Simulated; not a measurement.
EuO, space group Fm-3m: magnon branches.

Level of theory: PBEsol; plane-wave spin-polarised DFT, collinear, default PAW files, exchange couplings from one run's states. Settings: cutoff 420 eV, 10×10×10 k-mesh, Fermi-Dirac occupations, smearing width 0.1 eV, search for lower states off, 10×10×10 mesh for the sums, bands up to c36, PAW set soft 2, starting moments 6.8 0 μB. The run is spin-polarised, with a total moment of 6.94 μB a cell. Functional: PBEsol. The state is ferromagnetic and need not be the lowest. Couplings at constrained moments. Couplings of f moments are uncertain: rigid ones can be several times the constrained ones, and both can miss. The cell is a database entry; whether it is the phase that this substance takes at low temperature was not checked, so the results belong to this structure alone. Left out of this account: 1 Monte Carlo run that failed a check (kept pairs that miss the full mean field or do not join the spins in all directions, a cold end out of equilibrium, or a doubtful anisotropy). The program's own search for lower states was off in the run that this rests on. Without a U the 4f levels lie too near the Fermi level, which distorts moments, couplings and any orbital moment.

Adiabatic magnons with no anisotropy gap and no damping. Magnon branches along the path, in meV:

```csv
point,branch 1
Γ,0.0
0.45 of the way,8.2
X,20.5
0.45 of the way,21.4
U,23.2
0.45 of the way,23.7
K,23.2
0.45 of the way,14.7
Γ,0.0
0.45 of the way,5.3
L,22.4
0.45 of the way,23.1
W,23.9
```

The magnon branches as a text plot (rows in meV):

```
   23.4 |                ***********                        *****
   22.4 |               *                               ****
   21.4 |              *            *                  *
   20.4 |           ***                               *
   19.5 |         **
   18.5 |                            *
   17.5 |        *                                   *
   16.5 |
   15.5 |       *
   14.5 |                             *
   13.5 |                                           *
   12.5 |      *
   11.5 |
   10.5 |
    9.5 |                              **          *
    8.5 |     *
    7.5 |
    6.5 |
    5.5 |                                         *
    4.5 |    *                           *
    3.5 |
    2.5 |                                 *      *
    1.5 |   *                                   *
    0.5 |***                               *****
         Γ           X   U      K            Γ          L       W
```

Q: Read off the main features.

Without anisotropy a common turn of all spins costs nothing, so the lowest branch starts at zero at Γ. On this path the spectrum ends at 23.9 meV (at W). No branch goes negative on this path.

The run (SCF, exchange couplings and bands, from a saved state, PBEsol, spin-polarised, EuO, 2 atoms, k-mesh 10×10×10, cutoff 420 eV) took 22 s on 4 threads of Intel Xeon 6975P-C (Granite Rapids), shared host. The earlier runs whose files it reads are not counted.

[Logs and program files are shortened in this print: banners, set-up blocks, solver, clock and traceback lines can be left out without a mark of their own.]

[Logs are printed without paths, hosts, clocks, repeated set-up lines and the standing remarks that a program may print on its own settings, such as how far it seeks lower states.]

[Hosts, paths, dates, database ids (printed as entryN), source tags and the programs' standing remarks are cut or masked in the printed files.]

[Where a cell is said to come from a database of computed structures, the database is the Materials Project.]
